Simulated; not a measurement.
**CdI2: what the settings do to the optical spectrum**

Settings are changed, step by step, from a base run on CdI2. The cell comes from an older database entry, whose edges can differ from later determinations, mostly by under a per cent.

Main program and level: unnamed code; DFT, PBEsol, plane-wave PAW, default files, scalar-relativistic, independent-particle optical response without local fields.

Report form: the programs' logs are mostly left out.

**1. Starting point**

Symmetry: P-3m1, No. 164, trigonal system. The conventional cell has a = 4.244 Å, b = 4.244 Å, c = 6.859 Å, α = 90.00°, β = 90.00°, γ = 120.00°. Nearest to I lie 3 Cd at 2.99 Å. Cd has 6 I at 2.99 Å nearest. Farther neighbours and most contacts between anions are not listed.

**2. Spectrum**

The spectrum is a sum over vertical transitions between filled and empty bands at the fixed density, so many empty bands are needed.

Contents of input.yaml:

```yaml
crystal:
  lattice:
    - [4.244, 0.0, 0.0]
    - [-2.122, 3.6754118137, 0.0]
    - [0.0, 0.0, 6.859]
  atoms:
    - { symbol: I, position: [0.6666666667, 0.3333333333, 0.7508] }
    - { symbol: I, position: [0.3333333333, 0.6666666667, 0.2492] }
    - { symbol: Cd, position: [0.0, 0.0, 0.0] }
kpoints:
  mp_grid: { grid: [7, 7, 4] }
scf:
  occupations: { method: fixed }
hamiltonian:
  xc: pbesol
  pseudopotentials: { kind: paw }
output:
  optics:
    e_range: [0, 14]
    de: 0.05
    sigma: 0.1
    nscf_kmesh: { grid: [6, 6, 4] }
    bands: { spectra_wanted_up_to: 14 }
```

Launch:

```bash
$ dft run input.yaml --threads 4 --pin off --max-ram 8192MiB --backend cpu --events-out ev --progress --plain --runs-dir out
```

The job ended after 85 s (4 threads of Intel Xeon at 2.50GHz (Skylake/Cascade Lake), shared host; peak memory 1.1 GiB).

Read-outs, printed or worked out from the files:

```
electronic dielectric constant ε∞, mean over x, y and z (by symmetry where fewer were run)                                                          : 6.215
absorption onset, first axis (α over 10⁴ cm⁻¹, or the direct gap if that lies higher)                                                               : 2.579 eV
main peak of Im epsilon, first axis                                                                                                                 : 5.158 eV
photocurrent from vertical transitions in a film 500 nm thick on a perfect mirror (two passes), AM1.5G, no front reflection, all carriers collected : 5.404 mA/cm²
least direct gap on the mesh                                                                                                                        : 2.514 eV
bands summed                                                                                                                                        : 59
spectra valid up to                                                                                                                                 : 21.48 eV
program's estimate of the k-sum error in Im epsilon                                                                                                 : 0.11 %
electrons in the f-sum                                                                                                                              : 24.67
```

The Im ε has structure finer than the step of the table below, so its rows give means over 0.25 eV, whole bins alone (the curve runs from 0 to 14 eV). Peaks (eV: height): E ∥ x or y 3.900: 10.4, 5.150: 10.8, 6.400: 7.44, 7.950: 6.40; E ∥ z 3.400: 5.73, 4.500: 5.23, 5.600: 12.2, 6.700: 9.66, 8.200: 4.94.

Im ε against photon energy; means over each step:

| photon energy (eV) | E ∥ x or y | E ∥ z |
| --- | --- | --- |
| 2.00 | 0 | 0 |
| 2.25 | 1.6e-4 | 0.00152 |
| 2.50 | 0.111 | 0.241 |
| 2.75 | 1.05 | 1.90 |
| 3.00 | 1.86 | 4.10 |
| 3.25 | 3.11 | 5.31 |
| 3.50 | 4.64 | 5.63 |
| 3.75 | 8.54 | 5.00 |
| 4.00 | 9.45 | 4.15 |
| 4.25 | 8.49 | 3.96 |
| 4.50 | 7.22 | 4.99 |
| 4.75 | 5.13 | 3.99 |
| 5.00 | 8.21 | 3.95 |
| 5.25 | 10.6 | 8.15 |
| 5.50 | 9.83 | 11.8 |
| 5.75 | 8.12 | 11.4 |
| 6.00 | 5.84 | 8.61 |
| 6.25 | 6.45 | 6.93 |
| 6.50 | 6.96 | 7.69 |
| 6.75 | 6.00 | 9.28 |
| 7.00 | 5.02 | 7.79 |
| 7.25 | 5.17 | 5.39 |
| 7.50 | 5.32 | 4.07 |
| 7.75 | 5.09 | 3.47 |
| 8.00 | 6.02 | 4.76 |
| 8.25 | 4.63 | 4.69 |
| 8.50 | 3.27 | 3.90 |
| 8.75 | 2.78 | 3.82 |
| 9.00 | 2.75 | 3.09 |
| 9.25 | 3.07 | 2.76 |
| 9.50 | 2.73 | 2.38 |
| 9.75 | 2.19 | 1.98 |
| 10.00 | 2.02 | 1.98 |
| 10.25 | 1.94 | 1.92 |
| 10.50 | 1.64 | 1.65 |
| 10.75 | 1.42 | 1.53 |
| 11.00 | 1.35 | 1.55 |
| 11.25 | 1.32 | 1.54 |
| 11.50 | 1.17 | 1.24 |
| 11.75 | 1.09 | 1.00 |
| 12.00 | 1.07 | 0.948 |
| 12.25 | 1.11 | 0.997 |
| 12.50 | 1.13 | 1.16 |
| 12.75 | 1.08 | 1.15 |
| 13.00 | 1.02 | 0.999 |
| 13.25 | 0.949 | 0.963 |
| 13.50 | 1.03 | 1.05 |
| 13.75 | 1.03 | 0.996 |

**3. Scissors of 0.4 eV**

The gap is opened by hand; the transitions move up and the static response falls.

Changes to input.yaml since step 2:

```diff
@@ -21,2 +21,3 @@
     sigma: 0.1
+    scissors: 0.4
     nscf_kmesh: { grid: [6, 6, 4] }
```

The job ended after 81 s (4 threads; peak memory 1 GiB).

Numbers from this step:

```
electronic dielectric constant ε∞, mean over x, y and z (by symmetry where fewer were run)                                                          : 5.857
absorption onset, first axis (α over 10⁴ cm⁻¹, or the direct gap if that lies higher)                                                               : 2.970 eV
main peak of Im epsilon, first axis                                                                                                                 : 5.558 eV
photocurrent from vertical transitions in a film 500 nm thick on a perfect mirror (two passes), AM1.5G, no front reflection, all carriers collected : 2.089 mA/cm²
least direct gap on the mesh                                                                                                                        : 2.914 eV
bands summed                                                                                                                                        : 57
spectra valid up to                                                                                                                                 : 20.72 eV
electrons in the f-sum                                                                                                                              : 23.82
```

The Im ε, E ∥ x or y has structure finer than the step of the table below, so its rows give means over 0.25 eV, whole bins alone (the curve runs from 0 to 14 eV). Peaks (eV: height): base run 3.900: 10.4, 5.150: 10.8, 6.400: 7.44, 7.950: 6.40; scissors of 0.4 eV 4.300: 10.4, 5.550: 10.8, 6.800: 7.44, 8.350: 6.40.

The runs together, line E ∥ x or y. The Im ε, E ∥ x or y by photon energy; means over each step:

| photon energy (eV) | base run | scissors of 0.4 eV |
| --- | --- | --- |
| 2.25 | 1.6e-4 | 0 |
| 2.50 | 0.111 | 0 |
| 2.75 | 1.05 | 0.00450 |
| 3.00 | 1.86 | 0.387 |
| 3.25 | 3.11 | 1.43 |
| 3.50 | 4.64 | 2.21 |
| 3.75 | 8.54 | 3.82 |
| 4.00 | 9.45 | 5.73 |
| 4.25 | 8.49 | 9.77 |
| 4.50 | 7.22 | 8.86 |
| 4.75 | 5.13 | 8.26 |
| 5.00 | 8.21 | 6.07 |
| 5.25 | 10.6 | 5.63 |
| 5.50 | 9.83 | 9.90 |
| 5.75 | 8.12 | 10.4 |
| 6.00 | 5.84 | 9.31 |
| 6.25 | 6.45 | 7.04 |
| 6.50 | 6.96 | 5.70 |
| 6.75 | 6.00 | 7.04 |
| 7.00 | 5.02 | 6.59 |
| 7.25 | 5.17 | 5.48 |
| 7.50 | 5.32 | 5.03 |
| 7.75 | 5.09 | 5.31 |
| 8.00 | 6.02 | 5.07 |
| 8.25 | 4.63 | 5.64 |
| 8.50 | 3.27 | 5.58 |
| 8.75 | 2.78 | 4.01 |
| 9.00 | 2.75 | 3.01 |
| 9.25 | 3.07 | 2.70 |
| 9.50 | 2.73 | 2.90 |
| 9.75 | 2.19 | 3.02 |
| 10.00 | 2.02 | 2.49 |
| 10.25 | 1.94 | 2.07 |
| 10.50 | 1.64 | 2.02 |
| 10.75 | 1.42 | 1.82 |
| 11.00 | 1.35 | 1.54 |
| 11.25 | 1.32 | 1.37 |
| 11.50 | 1.17 | 1.35 |
| 11.75 | 1.09 | 1.27 |
| 12.00 | 1.07 | 1.11 |
| 12.25 | 1.11 | 1.08 |
| 12.50 | 1.13 | 1.07 |
| 12.75 | 1.08 | 1.14 |
| 13.00 | 1.02 | 1.11 |
| 13.25 | 0.949 | 1.07 |
| 13.50 | 1.03 | 0.973 |
| 13.75 | 1.03 | 0.976 |

ε∞ goes from 6.21 to 5.86, the least direct gap goes from 2.51 to 2.91 eV, the onset goes from 2.58 to 2.97 eV and the main peak goes from 5.16 to 5.56 eV, at about the same cost.

**4. Scissors of 0.8 eV**

Changes to input.yaml since step 3:

```diff
@@ -21,3 +21,3 @@
     sigma: 0.1
-    scissors: 0.4
+    scissors: 0.8
     nscf_kmesh: { grid: [6, 6, 4] }
```

Elapsed: 80 s, on 4 threads; peak memory 1 GiB; 5.2 min of CPU time.

Read-outs, printed or worked out from the files:

```
electronic dielectric constant ε∞, mean over x, y and z (by symmetry where fewer were run)                                                          : 5.551
absorption onset, first axis (α over 10⁴ cm⁻¹, or the direct gap if that lies higher)                                                               : 3.363 eV
main peak of Im epsilon, first axis                                                                                                                 : 5.958 eV
photocurrent from vertical transitions in a film 500 nm thick on a perfect mirror (two passes), AM1.5G, no front reflection, all carriers collected : 0.6964 mA/cm²
least direct gap on the mesh                                                                                                                        : 3.314 eV
bands summed                                                                                                                                        : 56
spectra valid up to                                                                                                                                 : 21.02 eV
electrons in the f-sum                                                                                                                              : 23.41
```

The Im ε, E ∥ x or y has structure finer than the step of the table below, so its rows give means over 0.5 eV, whole bins alone (the curve runs from 0 to 14 eV). Peaks (eV: height): base run 3.90: 10.4, 5.15: 10.8, 6.40: 7.44, 7.95: 6.40; scissors of 0.8 eV 4.70: 10.4, 5.95: 10.8, 7.20: 7.44, 8.75: 6.40.

The runs together, line E ∥ x or y. Table of Im ε, E ∥ x or y by photon energy; means over each step:

| photon energy (eV) | base run | scissors of 0.8 eV |
| --- | --- | --- |
| 2.0 | 0 | 0 |
| 2.5 | 0.244 | 0 |
| 3.0 | 1.91 | 8.4e-4 |
| 3.5 | 5.04 | 0.822 |
| 4.0 | 9.33 | 2.88 |
| 4.5 | 6.99 | 7.48 |
| 5.0 | 8.05 | 8.66 |
| 5.5 | 9.73 | 5.86 |
| 6.0 | 6.25 | 10.0 |
| 6.5 | 6.82 | 8.38 |
| 7.0 | 5.20 | 6.30 |
| 7.5 | 5.17 | 6.14 |
| 8.0 | 5.61 | 5.15 |
| 8.5 | 3.41 | 5.31 |
| 9.0 | 2.82 | 4.94 |
| 9.5 | 2.71 | 2.88 |
| 10.0 | 2.03 | 2.95 |
| 10.5 | 1.65 | 2.32 |
| 11.0 | 1.36 | 1.94 |
| 11.5 | 1.18 | 1.47 |
| 12.0 | 1.08 | 1.32 |
| 12.5 | 1.12 | 1.10 |
| 13.0 | 1.01 | 1.10 |
| 13.5 | 1.01 | 1.09 |

ε∞ goes from 6.21 to 5.55, the least direct gap goes from 2.51 to 3.31 eV, the onset goes from 2.58 to 3.36 eV and the main peak goes from 5.16 to 5.96 eV, at about the same cost.

**5. Scissors of 1.2 eV**

Changes to input.yaml since step 4:

```diff
@@ -21,3 +21,3 @@
     sigma: 0.1
-    scissors: 0.8
+    scissors: 1.2
     nscf_kmesh: { grid: [6, 6, 4] }
```

Elapsed: 74 s, on 4 threads; peak memory 0.97 GiB.

Read-outs, printed or worked out from the files:

```
electronic dielectric constant ε∞, mean over x, y and z (by symmetry where fewer were run)                                                          : 5.286
absorption onset, first axis (α over 10⁴ cm⁻¹, or the direct gap if that lies higher)                                                               : 3.757 eV
main peak of Im epsilon, first axis                                                                                                                 : 6.358 eV
photocurrent from vertical transitions in a film 500 nm thick on a perfect mirror (two passes), AM1.5G, no front reflection, all carriers collected : 0.1305 mA/cm²
least direct gap on the mesh                                                                                                                        : 3.714 eV
bands summed                                                                                                                                        : 55
spectra valid up to                                                                                                                                 : 20.85 eV
program's estimate of the k-sum error in Im epsilon                                                                                                 : 0.12 %
electrons in the f-sum                                                                                                                              : 22.94
```

The Im ε, E ∥ x or y has structure finer than the step of the table below, so its rows give means over 0.5 eV, whole bins alone (the curve runs from 0 to 14 eV). Peaks (eV: height): base run 3.90: 10.4, 5.15: 10.8, 6.40: 7.44, 7.95: 6.40; scissors of 1.2 eV 5.10: 10.4, 6.35: 10.8, 7.60: 7.44, 9.15: 6.40.

The runs together, line E ∥ x or y. Im ε, E ∥ x or y against photon energy; means over each step:

| photon energy (eV) | base run | scissors of 1.2 eV |
| --- | --- | --- |
| 2.0 | 0 | 0 |
| 2.5 | 0.244 | 0 |
| 3.0 | 1.91 | 0 |
| 3.5 | 5.04 | 0.0125 |
| 4.0 | 9.33 | 1.18 |
| 4.5 | 6.99 | 3.40 |
| 5.0 | 8.05 | 8.47 |
| 5.5 | 9.73 | 8.26 |
| 6.0 | 6.25 | 6.03 |
| 6.5 | 6.82 | 10.3 |
| 7.0 | 5.20 | 7.56 |
| 7.5 | 5.17 | 6.56 |
| 8.0 | 5.61 | 5.74 |
| 8.5 | 3.41 | 5.24 |
| 9.0 | 2.82 | 5.47 |
| 9.5 | 2.71 | 4.35 |
| 10.0 | 2.03 | 2.78 |
| 10.5 | 1.65 | 2.96 |
| 11.0 | 1.36 | 2.17 |
| 11.5 | 1.18 | 1.86 |
| 12.0 | 1.08 | 1.41 |
| 12.5 | 1.12 | 1.28 |
| 13.0 | 1.01 | 1.08 |
| 13.5 | 1.01 | 1.12 |

ε∞ goes from 6.21 to 5.29, the least direct gap goes from 2.51 to 3.71 eV, the onset goes from 2.58 to 3.76 eV and the main peak goes from 5.16 to 6.36 eV, at about the same cost.

**6. Scissors of 1.6 eV**

Changes to input.yaml since step 5:

```diff
@@ -21,3 +21,3 @@
     sigma: 0.1
-    scissors: 1.2
+    scissors: 1.6
     nscf_kmesh: { grid: [6, 6, 4] }
```

The job ended after 73 s (4 threads; peak memory 1 GiB).

This step gave:

```
electronic dielectric constant ε∞, mean over x, y and z (by symmetry where fewer were run) : 5.053
absorption onset, first axis (α over 10⁴ cm⁻¹, or the direct gap if that lies higher)      : 4.152 eV
main peak of Im epsilon, first axis                                                        : 6.759 eV
least direct gap on the mesh                                                               : 4.114 eV
bands summed                                                                               : 54
spectra valid up to                                                                        : 21.08 eV
program's estimate of the k-sum error in Im epsilon                                        : 0.11 %
electrons in the f-sum                                                                     : 22.49
```

The Im ε, E ∥ x or y has structure finer than the step of the table below, so its rows give means over 0.5 eV, whole bins alone (the curve runs from 0 to 14 eV). Peaks (eV: height): base run 3.90: 10.4, 5.15: 10.8, 6.40: 7.44, 7.95: 6.40; scissors of 1.6 eV 5.50: 10.4, 6.75: 10.8, 8.00: 7.44, 9.55: 6.40.

The runs together, line E ∥ x or y. Im ε, E ∥ x or y against photon energy; means over each step:

| photon energy (eV) | base run | scissors of 1.6 eV |
| --- | --- | --- |
| 2.0 | 0 | 0 |
| 2.5 | 0.244 | 0 |
| 3.0 | 1.91 | 0 |
| 3.5 | 5.04 | 0 |
| 4.0 | 9.33 | 0.0771 |
| 4.5 | 6.99 | 1.55 |
| 5.0 | 8.05 | 4.05 |
| 5.5 | 9.73 | 9.13 |
| 6.0 | 6.25 | 7.70 |
| 6.5 | 6.82 | 6.92 |
| 7.0 | 5.20 | 10.1 |
| 7.5 | 5.17 | 6.80 |
| 8.0 | 5.61 | 6.75 |
| 8.5 | 3.41 | 5.44 |
| 9.0 | 2.82 | 5.24 |
| 9.5 | 2.71 | 5.58 |
| 10.0 | 2.03 | 3.83 |
| 10.5 | 1.65 | 2.77 |
| 11.0 | 1.36 | 2.87 |
| 11.5 | 1.18 | 2.09 |
| 12.0 | 1.08 | 1.76 |
| 12.5 | 1.12 | 1.38 |
| 13.0 | 1.01 | 1.23 |
| 13.5 | 1.01 | 1.08 |

ε∞ goes from 6.21 to 5.05, the least direct gap goes from 2.51 to 4.11 eV, the onset goes from 2.58 to 4.15 eV and the main peak goes from 5.16 to 6.76 eV, at about the same cost.

**7. Scissors of 2 eV**

A scissors shift moves all empty bands up rigidly, as a cheap stand-in for the quasiparticle correction.

Changes to input.yaml since step 6:

```diff
@@ -21,3 +21,3 @@
     sigma: 0.1
-    scissors: 1.6
+    scissors: 2.0
     nscf_kmesh: { grid: [6, 6, 4] }
```

The job ended after 72 s (4 threads; peak memory 0.98 GiB; 4.6 min of CPU time).

This step gave:

```
electronic dielectric constant ε∞, mean over x, y and z (by symmetry where fewer were run) : 4.846
absorption onset, first axis (α over 10⁴ cm⁻¹, or the direct gap if that lies higher)      : 4.547 eV
main peak of Im epsilon, first axis                                                        : 7.159 eV
least direct gap on the mesh                                                               : 4.514 eV
bands summed                                                                               : 53
spectra valid up to                                                                        : 20.80 eV
electrons in the f-sum                                                                     : 22.05
```

The Im ε, E ∥ x or y has structure finer than the step of the table below, so its rows give means over 0.5 eV, whole bins alone (the curve runs from 0 to 14 eV). Peaks (eV: height): base run 3.90: 10.4, 5.15: 10.8, 6.40: 7.44, 7.95: 6.40; scissors of 2 eV 5.90: 10.4, 7.15: 10.8, 8.40: 7.44, 9.95: 6.40.

The runs together, line E ∥ x or y. Im ε, E ∥ x or y against photon energy; means over each step:

| photon energy (eV) | base run | scissors of 2 eV |
| --- | --- | --- |
| 2.0 | 0 | 0 |
| 2.5 | 0.244 | 0 |
| 3.0 | 1.91 | 0 |
| 3.5 | 5.04 | 0 |
| 4.0 | 9.33 | 0 |
| 4.5 | 6.99 | 0.244 |
| 5.0 | 8.05 | 1.91 |
| 5.5 | 9.73 | 5.04 |
| 6.0 | 6.25 | 9.33 |
| 6.5 | 6.82 | 6.99 |
| 7.0 | 5.20 | 8.05 |
| 7.5 | 5.17 | 9.74 |
| 8.0 | 5.61 | 6.25 |
| 8.5 | 3.41 | 6.82 |
| 9.0 | 2.82 | 5.20 |
| 9.5 | 2.71 | 5.17 |
| 10.0 | 2.03 | 5.61 |
| 10.5 | 1.65 | 3.41 |
| 11.0 | 1.36 | 2.82 |
| 11.5 | 1.18 | 2.71 |
| 12.0 | 1.08 | 2.03 |
| 12.5 | 1.12 | 1.65 |
| 13.0 | 1.01 | 1.36 |
| 13.5 | 1.01 | 1.18 |

ε∞ goes from 6.21 to 4.85, the least direct gap goes from 2.51 to 4.51 eV, the onset goes from 2.58 to 4.55 eV and the main peak goes from 5.16 to 7.16 eV, at about the same cost.

**8. The ladder**

Times are for 4 threads of Intel Xeon at 2.50GHz (Skylake/Cascade Lake), shared host. The runs compared:

| no. | run | least direct gap on the mesh (eV) | absorption onset, first axis (α over 10⁴ cm⁻¹, or the direct gap if that lies higher) (eV) | electronic dielectric constant ε∞, mean over x, y and z (by symmetry where fewer were run) | main peak of Im epsilon, first axis (eV) | time | memory (GiB) |
| --- | --- | --- | --- | --- | --- | --- | --- |
| 1 | spectrum | 2.514 | 2.579 | 6.215 | 5.158 | 85 s | 1.1 |
| 2 | scissors of 0.4 eV | 2.914 | 2.970 | 5.857 | 5.558 | 81 s | 1.00 |
| 3 | scissors of 0.8 eV | 3.314 | 3.363 | 5.551 | 5.958 | 80 s | 1.0 |
| 4 | scissors of 1.2 eV | 3.714 | 3.757 | 5.286 | 6.358 | 74 s | 0.97 |
| 5 | scissors of 1.6 eV | 4.114 | 4.152 | 5.053 | 6.759 | 73 s | 1.00 |
| 6 | scissors of 2 eV | 4.514 | 4.547 | 4.846 | 7.159 | 72 s | 0.98 |

**9. What came out**

- electronic dielectric constant ε∞, mean over x, y and z (by symmetry where fewer were run) (independent particles): 6.21
- absorption onset, first axis (α over 10⁴ cm⁻¹, or the direct gap if that lies higher): 2.58 eV
- main peak of Im epsilon, first axis: 5.16 eV
- photocurrent from vertical transitions in a film 500 nm thick on a perfect mirror (two passes), AM1.5G, no front reflection, all carriers collected: 5.40 mA/cm²

ε∞ moves most in “scissors of 2 eV” (-22 %), “scissors of 1.6 eV” (-19 %) and “scissors of 1.2 eV” (-15 %). The absorption coefficient passes 10⁴ cm⁻¹ at 2.58 eV, inside the visible range. Across the runs of step 8 the least direct gap on the mesh runs from 2.51 eV (spectrum) to 4.51 eV (scissors of 2 eV). Excitons and phonon-assisted transitions are missing, and so are local fields; PBEsol gaps are as a rule too small, which pulls the onset down and ε∞ up. In the base run ε includes the program's bounded estimate of what the bands above those summed add. Spin-orbit coupling is left out although heavy atoms are present.

[Logs are printed without paths, hosts, clocks, repeated set-up lines and the standing remarks that a program may print on its own settings, such as how far it seeks lower states.]

[Hosts, paths, dates, database ids (printed as entryN), source tags and the programs' standing remarks are cut or masked in the printed files.]
